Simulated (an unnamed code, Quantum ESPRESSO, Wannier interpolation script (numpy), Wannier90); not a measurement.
## CsAu: spin Hall conductivity from Wannier functions

Aim: the intrinsic spin Hall conductivity of CsAu and its change with filling.

Method: PBE, plane waves, spinors with spin–orbit coupling; Wannier interpolation on the unnamed code's states.

**1. Starting point**

It takes space group Pm-3m (No. 221, cubic). Conventional cell: a = 4.258 Å, b = 4.258 Å, c = 4.258 Å, α = 90.00°, β = 90.00°, γ = 90.00°. Cs has 8 Au at 3.69 Å nearest. Nearest to Au lie 8 Cs at 3.69 Å. Farther neighbours are not listed.

The cell is taken from the Crystallography Open Database. 

**2. The state with spin–orbit coupling**

Without spin–orbit coupling the spin Hall conductivity of a non-magnetic crystal vanishes, so the run uses two-component states. It also sets the energy scale for the windows of the Wannier step. A path through the zone is solved too, as a test for the model.

The input, input.yaml:

```yaml
crystal:
  lattice:
    - [4.258, 0.0, 0.0]
    - [0.0, 4.258, 0.0]
    - [0.0, 0.0, 4.258]
  atoms:
    - { symbol: Cs, position: [0.5, 0.5, 0.5] }
    - { symbol: Au, position: [0.0, 0.0, 0.0] }
kpoints:
  mp_grid: { grid: [5, 5, 5] }
  band_path:
    path:
      - [0.0, 0.0, 0.0]
      - [0.0, 0.5, 0.0]
      - [0.5, 0.5, 0.0]
      - [0.0, 0.0, 0.0]
      - [0.5, 0.5, 0.5]
      - [0.0, 0.5, 0.0]
    npoints: 15
scf:
  occupations: { method: fermi_dirac, width: 0.05 }
  n_extra_bands: 16
  max_iter: 120
hamiltonian:
  xc: pbe
  pseudopotentials: { kind: nc_fr }
magnetization:
  noncollinear: true
  spin_orbit: true
basis:
  ecutwfc: 830.0
output:
  write_bands: true
  eigenvalues: true
checkpoint:
  write: ck
```

Command:

```bash
> dft run input.yaml --threads 2 --pin off --max-ram 6144MiB --backend cpu --events-out ev --progress --plain --runs-dir out
```

Numbers of over 12 decimals in the logs are rounded to 6 here.

The program printed:

```text
Warning: basis.ecutwfc = 830 eV is below the records' recommended 1034.032677 eV, and the density's cutoff is lower with it unless basis.ecutrho_ratio is high enough to keep the records' density cutoff: compare with a run at a higher cutoff
scf.n_extra_bands = 16 over 28 filled bands (N_el = 28.0): the run solves 44 bands
Engine: dft, aarch64-unknown-linux-gnu
Pseudopotentials: kind: nc_fr
Pseudopotential: Cs, nc_fr, valence charge 9, recommended cutoff 680.284656 eV (normal), Cs.nc_fr.paw (PseudoDojo's, or run here from an input of PseudoDojo's: the run reads no file of this project's for it)
Pseudopotential: Au, nc_fr, valence charge 19, recommended cutoff 1034.032677 eV (normal), Au.nc_fr.paw (PseudoDojo's, or run here from an input of PseudoDojo's: the run reads no file of this project's for it)
Functional definition: PBE
  parameter kappa = 0.804
  parameter beta = 0.066725
  exchange = pbe_x(kappa = kappa, mu = beta*pi^2/3)
  correlation = pbe_c(beta = beta)
non-collinear run that drives no moment, with spin-orbit: no starting moment large enough to seed its density (crystal.atoms[].spin), no starting occupations that ask for one, no magnetisation constraint and no magnetic field, so the semilocal B_xc is pinned to zero
Crystal: 2 atoms, lattice volume = 77.200 Å³
Basis set: ecut = 830 eV, 4169 PW (Γ)
Bands: 44, of which v1, the nominal top of the filled ones, is band 28 counted from 1 (27 counted from 0)
Symmetry: 48 space group operations + 48 with time reversal
Magnetic group: BNS 221.93 (UNI 1595), of the structure as read, at distance tolerance 4.3e-5 Å
k-points: 10 of 125
Projection manifold: j_resolved (fully-relativistic pseudo-atomic orbitals)
Non-local potential: Cs, projectors of the file, l = 0: 2, l = 1: 4, l = 2: 4, l = 3: 4
Non-local potential: Au, projectors of the file, l = 0: 2, l = 1: 4, l = 2: 4, l = 3: 2
Initial density: superposition of atomic densities (chi_scale 0.1, normalization cell, long waves kept (reshape's long-wave potential 0.00 eV rms))
Initial wavefunctions: pseudopotential atomic-orbital guess
Functional: x = pbe(κ = 0.804, μ = 0.219515), c = pbe(β = 0.066725)
SCF iter   1: F=—  HF=-4660.554528 eV  |F-HF|=—  |Δ(HF+E_count)|=         —  Δρ=1.40e-1  dr2=2.70e1  dr2_m=0.00e0 (ungated)  ethr=3.10e-3  |M|=0.00e0 ∫|m|=0.00e0 μB  |m|>n=0.0e0 m-floor=0.0e0 τ_xc=0.0e0  β_m=0.30  ⟨swp⟩=11.7  Hψ=1569  notcnv=0  defer=28
preconditioner: auto → Resta (q_TF=auto, 2.304 Å⁻¹)  ε∞=5.0  [insulator: Δε(μ)=0.517 eV  Ē_g=8.938 eV  σ=0.050 eV  W_gap=0.99  n_scr=18 (ndim 8)  ℏωp=17.9 eV  f_vac=0.000  D(μ)=0.09/eV (n_scr^D=0)  ε∞_Penn≈5.0]
spin=Noncollinear: Resta preconditioning applied to the charge; magnetization (m_x, m_y, m_z) channels mix plain (no charge-response kernel on spin).
SCF iter   2: F=—  HF=-4656.494593 eV  |F-HF|=—  |Δ(HF+E_count)|=    4.06e0  Δρ=2.03e-2  dr2=7.32e-1  dr2_m=0.00e0 (ungated)  ethr=3.10e-3  |M|=0.00e0 ∫|m|=0.00e0 μB  |m|>n=0.0e0 m-floor=0.0e0 τ_xc=0.0e0  β_m=0.32  ⟨swp⟩=3.9  Hψ=539  notcnv=0  defer=78
SCF iter   3: F=—  HF=-4656.335033 eV  |F-HF|=—  |Δ(HF+E_count)|=   1.60e-1  Δρ=1.13e-2  dr2=2.27e-1  dr2_m=0.00e0 (ungated)  ethr=2.61e-3  |M|=0.00e0 ∫|m|=0.00e0 μB  |m|>n=0.0e0 m-floor=0.0e0 τ_xc=0.0e0  β_m=0.66  ⟨swp⟩=2.2  Hψ=271  notcnv=0  defer=92
SCF iter   4: F=—  HF=-4656.274009 eV  |F-HF|=—  |Δ(HF+E_count)|=   6.10e-2  Δρ=8.36e-3  dr2=7.82e-2  dr2_m=0.00e0 (ungated)  ethr=8.11e-4  |M|=0.00e0 ∫|m|=0.00e0 μB  |m|>n=0.0e0 m-floor=0.0e0 τ_xc=0.0e0  β_m=0.83  ⟨swp⟩=3.8  Hψ=420  notcnv=0  defer=96
SCF iter   5: F=—  HF=-4656.257240 eV  |F-HF|=—  |Δ(HF+E_count)|=   1.68e-2  Δρ=2.80e-3  dr2=1.10e-2  dr2_m=0.00e0 (ungated)  ethr=2.79e-4  |M|=0.00e0 ∫|m|=0.00e0 μB  |m|>n=0.0e0 m-floor=0.0e0 τ_xc=0.0e0  β_m=0.92  ⟨swp⟩=3.1  Hψ=335  notcnv=0  defer=104
SCF iter   6: F=—  HF=-4656.255206 eV  |F-HF|=—  |Δ(HF+E_count)|=   2.03e-3  Δρ=1.02e-3  dr2=1.64e-3  dr2_m=0.00e0 (ungated)  ethr=3.94e-5  |M|=0.00e0 ∫|m|=0.00e0 μB  |m|>n=0.0e0 m-floor=0.0e0 τ_xc=0.0e0  β_m=0.96  ⟨swp⟩=2.1  Hψ=224  notcnv=0  defer=104
SCF iter   7: F=—  HF=-4656.254827 eV  |F-HF|=—  |Δ(HF+E_count)|=   3.78e-4  Δρ=4.51e-4  dr2=2.03e-4  dr2_m=0.00e0 (ungated)  ethr=5.85e-6  |M|=0.00e0 ∫|m|=0.00e0 μB  |m|>n=0.0e0 m-floor=0.0e0 τ_xc=0.0e0  β_m=0.86  ⟨swp⟩=2.1  Hψ=255  notcnv=0  defer=104
SCF iter   8: F=—  HF=-4656.254800 eV  |F-HF|=—  |Δ(HF+E_count)|=   2.67e-5  Δρ=1.79e-4  dr2=5.37e-5  dr2_m=0.00e0 (ungated)  ethr=7.24e-7  |M|=0.00e0 ∫|m|=0.00e0 μB  |m|>n=0.0e0 m-floor=0.0e0 τ_xc=0.0e0  β_m=0.93  ⟨swp⟩=2.4  Hψ=293  notcnv=0  defer=104
SCF iter   9: F=—  HF=-4656.254705 eV  |F-HF|=—  |Δ(HF+E_count)|=   9.58e-5  Δρ=2.34e-5  dr2=6.09e-7  dr2_m=0.00e0 (ungated)  ethr=1.92e-7  |M|=0.00e0 ∫|m|=0.00e0 μB  |m|>n=0.0e0 m-floor=0.0e0 τ_xc=0.0e0  β_m=0.97  ⟨swp⟩=2.0  Hψ=228  notcnv=0  defer=104
SCF iter  10: F=-4656.254705 eV  HF=-4656.254705 eV  |F-HF|=8.70e-10  |Δ(HF+E_count)|=   2.03e-8  Δρ=5.32e-6  dr2=1.06e-8  dr2_m=0.00e0 (ungated)  ethr=3.57e-10  |M|=0.00e0 ∫|m|=0.00e0 μB  |m|>n=0.0e0 m-floor=0.0e0 τ_xc=0.0e0  ⟨swp⟩=19.1  Hψ=1650  notcnv=0
SCF 1 converged in 10 iterations: F = -4656.254705 eV  dr2 = 1.06e-8
NSCF: frozen V_eff on 76 k-points
SCF converged after 10 iterations
Magnetization: |M| = 0.0000 μB,  M = (+0.0000, +0.0000, +0.0000) μB
Absolute magnetization: 0.0000 μB (∫|m|)
  site 0: m = (+0.0000, +0.0000, +0.0000) μB, |m| = 0.0000 μB  (R = 1.52 Å)
  site 1: m = (+0.0000, +0.0000, +0.0000) μB, |m| = 0.0000 μB  (R = 1.52 Å)
Free energy (F): -4656.254705 eV
Harris-Foulkes:  -4656.254705 eV  (|F-HF|=8.70e-10)
Internal energy: -4656.254705 eV  (E = F + TS)
E sigma→0 (E₀):  -4656.254705 eV
Fermi energy:    7.562165 eV
--- Per-component energies (eV) ---
  E_band       = -461.002066
  E_kinetic    = 1300.731053
  E_local      = -4014.695506  (includes V_loc(G=0)·N_el)
  E_nonlocal   = 151.358707
  E_hartree    = 1367.523039
  E_xc         = -876.899635
  E_vxc        = -633.445957  (∫ρ·V_xc dr)
  E_ewald      = -2584.272361
  E_smearing   = -0.000000  (= −TS)
  E_closure    = -0.000000  (closes the sum)
  Σ components = -4656.254705   (vs F -4656.254705, Δ=0.00e0)
--- Band table (eV; the first three rows and the last of 10) ---
  k-point 0: bands = [... 24 lower, 5.3580, 5.3580, 5.6256, 5.6256, 11.2369, 11.2369, 11.2369, 11.2369, ... 12 higher]
  k-point 1: bands = [... 24 lower, 5.4410, 5.4410, 5.6349, 5.6349, 10.5846, 10.5846, 11.2288, 11.2288, ... 12 higher]
  k-point 2: bands = [... 24 lower, 5.6536, 5.6536, 5.9839, 5.9839, 8.6044, 8.6044, 11.2132, 11.2132, ... 12 higher]
  k-point 9: bands = [... 24 lower, 5.7245, 5.7245, 6.5060, 6.5060, 8.8382, 8.8382, 9.2809, 9.2809, ... 12 higher]
```

It took 55 s on 2 threads of Arm Neoverse V1, shared host; peak memory 0.9 GiB.

Read from the output:

- Fermi energy: 7.562 eV
- gap, the smaller of mesh and path: 0.943 eV

The run, held to time reversal, converged; its Fermi energy lies at 7.56 eV on this program's zero.

The cutoff lies under the one recommended for these potentials, to save time; total energies need not be converged at it.

**3. Overlaps and projections**

Hall sums need up to millions of k-points, far too many to solve directly. Wannier functions carry the Hamiltonian from a coarse mesh to any point. States in the frozen window are kept exactly on the mesh, and the wide outer window gives the s and p orbitals states to project on.

Trial orbitals: Cs 6s, Cs 6p, Au 6s, Au 6p and Au 5d (26 spinor functions). The windows are counted from 7.63 eV, midway between the highest filled and the lowest empty state of the run before: outer to 23.0 eV above it, frozen to 3.5 eV.

input.yaml, the sections that differ from step 2:

```yaml
kpoints:
  mp_grid: { grid: [5, 5, 5] }
checkpoint:
  read: ck
  post_process_only: true
output:
  wannier:
    kmesh: [3, 3, 3]
    projections:
      - { species: Cs, l: s, shell: 6 }
      - { species: Cs, l: p, shell: 6 }
      - { species: Au, l: s, shell: 6 }
      - { species: Au, l: p, shell: 6 }
      - { species: Au, l: d, shell: 5 }
    seedname: w
    disentanglement: { window: [3.76, 30.63], frozen_window: [3.76, 11.1] }
# crystal, scf, hamiltonian, magnetization, basis: as in step 2
```

The program printed:

```text
[...]
Cs: the file doesn't list 6p, so it is added from the neutral free atom
Au: the file doesn't list 6p, so it is added from the neutral free atom
[...]
Crystal: 2 atoms, lattice volume = 77.200 Å³
Basis set: ecut = 830 eV, 4169 PW (Γ)
Bands: 44, of which v1, the nominal top of the filled ones, is band 28 counted from 1 (27 counted from 0)
Symmetry: 48 space group operations + 48 with time reversal
[...]
k-points: 10 of 125
Projection manifold: j_resolved (fully-relativistic pseudo-atomic orbitals)
[...]
Stability of the state it starts from, as read at its close in the noncollinear treatment: not read negative (Ritz values of 1 − χ₀K, real part plus size of imaginary part, from 0.79 to 0.94, by its mixing steps under the symmetry group of the SCF that read it)
[...]
NSCF: frozen V_eff on 10 k-points
SCF 1: post-processed at a frozen density
[...]
WARN: eigensolver did not converge (k=0): 4 band(s) unlocked after 20 sweeps at ethr=1.77e-12 eV (storage-precision floor; scheduled 1.00e-12 eV) (lowest unlocked band 40, counted from 0; max residual 9.67e-5 eV among the unlocked bands, 9.67e-5 eV over every band; other slots of this pass that fall short are told together in one closing line; warning suppressed until the next SCF loop or pass starts)
WARN: eigensolver did not converge in 6 slots of this pass, the one above among them; of largest residual over every band (k=4): 4 band(s) unlocked (lowest unlocked band 40, counted from 0; max residual 2.58e-2 eV among the unlocked bands, 2.58e-2 eV over every band); of lowest unlocked band (k=0): band 40
the Wannier pass solved 6 of the 27 points of its mesh, and has the states at the others by symmetry: states obtained by the crystal's operations at points that were solved too leave a residual of 5.64e-13 eV (read by the count's bands and the next), within 5.56e-6 eV
[...]
post-processed at a frozen density (a non-self-consistent diagonalisation pass)
Frozen density: held to its close (this run's Kohn–Sham map moves it by 0.988 times the closing residual that it is held to, a close tighter than 2.5e-8 e/Å³ being held as that figure; up to 4 times is held)
Magnetization: |M| = 0.0000 μB,  M = (+0.0000, +0.0000, +0.0000) μB
Absolute magnetization: 0.0000 μB (∫|m|)
  site 0: m = (+0.0000, +0.0000, +0.0000) μB, |m| = 0.0000 μB  (R = 1.52 Å)
  site 1: m = (+0.0000, +0.0000, +0.0000) μB, |m| = 0.0000 μB  (R = 1.52 Å)
Free energy (F): -4656.254705 eV
[...]
Internal energy: -4656.254705 eV  (E = F + TS)
E sigma→0 (E₀):  -4656.254705 eV
Fermi energy:    7.562165 eV
[...]
--- Band table (eV; the first three rows and the last of 10) ---
  k-point 0: bands = [... 24 lower, 5.3580, 5.3580, 5.6256, 5.6256, 11.2369, 11.2369, 11.2369, 11.2369, ... 12 higher]
  k-point 1: bands = [... 24 lower, 5.4410, 5.4410, 5.6349, 5.6349, 10.5846, 10.5846, 11.2288, 11.2288, ... 12 higher]
  k-point 2: bands = [... 24 lower, 5.6536, 5.6536, 5.9839, 5.9839, 8.6044, 8.6044, 11.2132, 11.2132, ... 12 higher]
  k-point 9: bands = [... 24 lower, 5.7245, 5.7245, 6.5060, 6.5060, 8.8382, 8.8382, 9.2809, 9.2809, ... 12 higher]
```

Run time: 61 s. Hardware: 2 threads; peak memory 0.68 GiB.

The run warns that some states missed the solver's threshold; the test on the path below shows whether that reached the model.

The run wrote the overlaps, projections and energies for the next step.

**4. Berry-phase sums**

Now the model is summed over the zone. Several meshes show the convergence; the finer ones use the symmetry of the state to skip equivalent points.

A script picks the subspace from the projections, lowers the spread by a short descent, and takes spin and orbital operators from the orthonormalised projections. Pairs of states closer than 0.02 eV are damped in the spin and orbital sums (the key broadening serves the optics alone). Meshes are rounded to multiples of the Wannier mesh, and the results are averaged over the point group, which imposes its zeros and equalities. The tops of the windows are set anew from the energies on the Wannier mesh. The key l_leaves_out drops the listed p shells from the orbital operator. 

The input, berry.in:

```
seed = w
model = projections
fermi_energy = 7.62658
temperature = 300
threads = 2
meshes = 24 24 24  48 48 48  75 75 75
reduce_mesh = true
outer_window = 3.76 29.49
frozen_window = 3.76 11.10
subspace_iterations = 15
spread_steps = 150
start = atomic
l_leaves_out = 2 4  # p shells of the metals
broadening = 0.1
bands_file = bands.tsv
path = 0 0 0  0 0.5 0  0.5 0.5 0  0 0 0  0.5 0.5 0.5  0 0.5 0
check_window = 1.97
```

Command:

```bash
> python berry.py berry.in
```

The program printed:

```text
Wannier interpolation of Berry-phase quantities

 bands 90, functions 26, k-points 27 (3 3 3), neighbours 6
 states in the outer window: 64 to 70; frozen: 12 to 16
 subspace: Omega_I = 51.0236 A^2 after 15 iterations; least singular value of the projections 2.55e-07; spread descent 150 steps; share on the trial orbitals 0.8904
 total spread 86.8691 A^2
   n      centre (A)                     spread (A^2)
   1    2.0499    2.1034    2.1521     4.6874
   2    2.1343    2.1465    2.1009     4.7035
   3    2.1548    2.1342    1.9372     7.0499
   4    2.1016    2.1297    2.3914     7.0893
   5    2.2198    2.1144    2.1275     6.2392
   6    2.2515    2.1512    2.1280     6.2637
[...]
sums are averaged over 96 operations of the point group (48 with time reversal)

 bands on the path within 1.97 eV of the Fermi level: miss against the run's own, r.m.s. 381.8 meV, largest 1598 meV (540 levels)
 model ready after 4 s

 anomalous Hall conductivity at the Fermi level (S/cm)
   mesh            T = 0: yz          zx          xy    |  T: yz          zx          xy       seconds   points summed
   24   24   24          0.0         0.0         0.0  |         0.0         0.0         0.0      10.1     13824
   48   48   48          0.0         0.0         0.0  |         0.0         0.0         0.0       3.4      4455
   75   75   75          0.0         0.0         0.0  |         0.0         0.0         0.0       8.9     12285
 mesh 24 24 24: spin Hall z:xy x:yz y:zx     -43.5     -43.5     -43.5; orbital    -320.1    -320.1    -320.1; Nernst   0.000   0.000   0.000
 mesh 48 48 48: spin Hall z:xy x:yz y:zx     -40.6     -40.6     -40.6; orbital    -321.5    -321.5    -321.5; Nernst   0.000   0.000   0.000
 mesh 75 75 75: spin Hall z:xy x:yz y:zx     -40.4     -40.4     -40.4; orbital    -321.5    -321.5    -321.5; Nernst   0.000   0.000   0.000
 largest part removed by the averaging on the shifted mesh 24 24 24 (noise of model and mesh): ahc 3, shc 73, ohc 5

 at the Fermi level, T = 300 K: states below 12.059, density of states 0.108 /eV a cell
[...]
plasma energies xx yy zz (eV):    2.187    2.187    2.187
[...]
spin Hall conductivity ((hbar/e) S/cm); rows current, columns field
   x         0.0        0.0        0.0
             0.0        0.0      -40.4
             0.0       40.4        0.0
   y         0.0        0.0       40.4
             0.0        0.0        0.0
           -40.4        0.0        0.0
   z         0.0      -40.4        0.0
            40.4        0.0        0.0
             0.0        0.0        0.0
 orbital (atom-centred) Hall conductivity ((hbar/e) S/cm); rows current, columns field
   x         0.0        0.0        0.0
             0.0        0.0     -321.5
             0.0      321.5        0.0
   y         0.0        0.0      321.5
             0.0        0.0        0.0
          -321.5        0.0        0.0
   z         0.0     -321.5        0.0
           321.5        0.0        0.0
             0.0        0.0        0.0
[...]
done after 26 s
```

It took 26 s on 2 threads; peak memory 0.16 GiB; 48 s of CPU time.

The model misses the run's bands near the Fermi energy by more than 50 meV r.m.s. or 400 meV, so its sums are not taken as properties.

This step gave:

```yaml
least_singular_value_of_the_projections: 2.55e-7
miss_along_the_path_near_the_fermi_energy_r_m_s: 0.3818 eV
miss_along_the_path_near_the_fermi_energy_largest: 1.598 eV
```

**5. Summary of results**

* Hall conductivities: none obtained

In words: No Hall value is taken from this chain: the model missed its limits, as told above.

[Logs and program files are shortened in this print: banners, set-up blocks, solver, clock and traceback lines can be left out without a mark of their own.]

[Logs are printed without paths, hosts, clocks, repeated set-up lines and the standing remarks that a program may print on its own settings, such as how far it seeks lower states.]

[Hosts, paths, dates, database ids (printed as entryN), source tags and the programs' standing remarks are cut or masked in the printed files.]

[Where a cell is said to come from a database of computed structures, the database is the Materials Project.]

[Lattice constants of own cells that a recipe calls measured were typed without a cited source.]

[This study's Quantum ESPRESSO runs used version 7.5.]
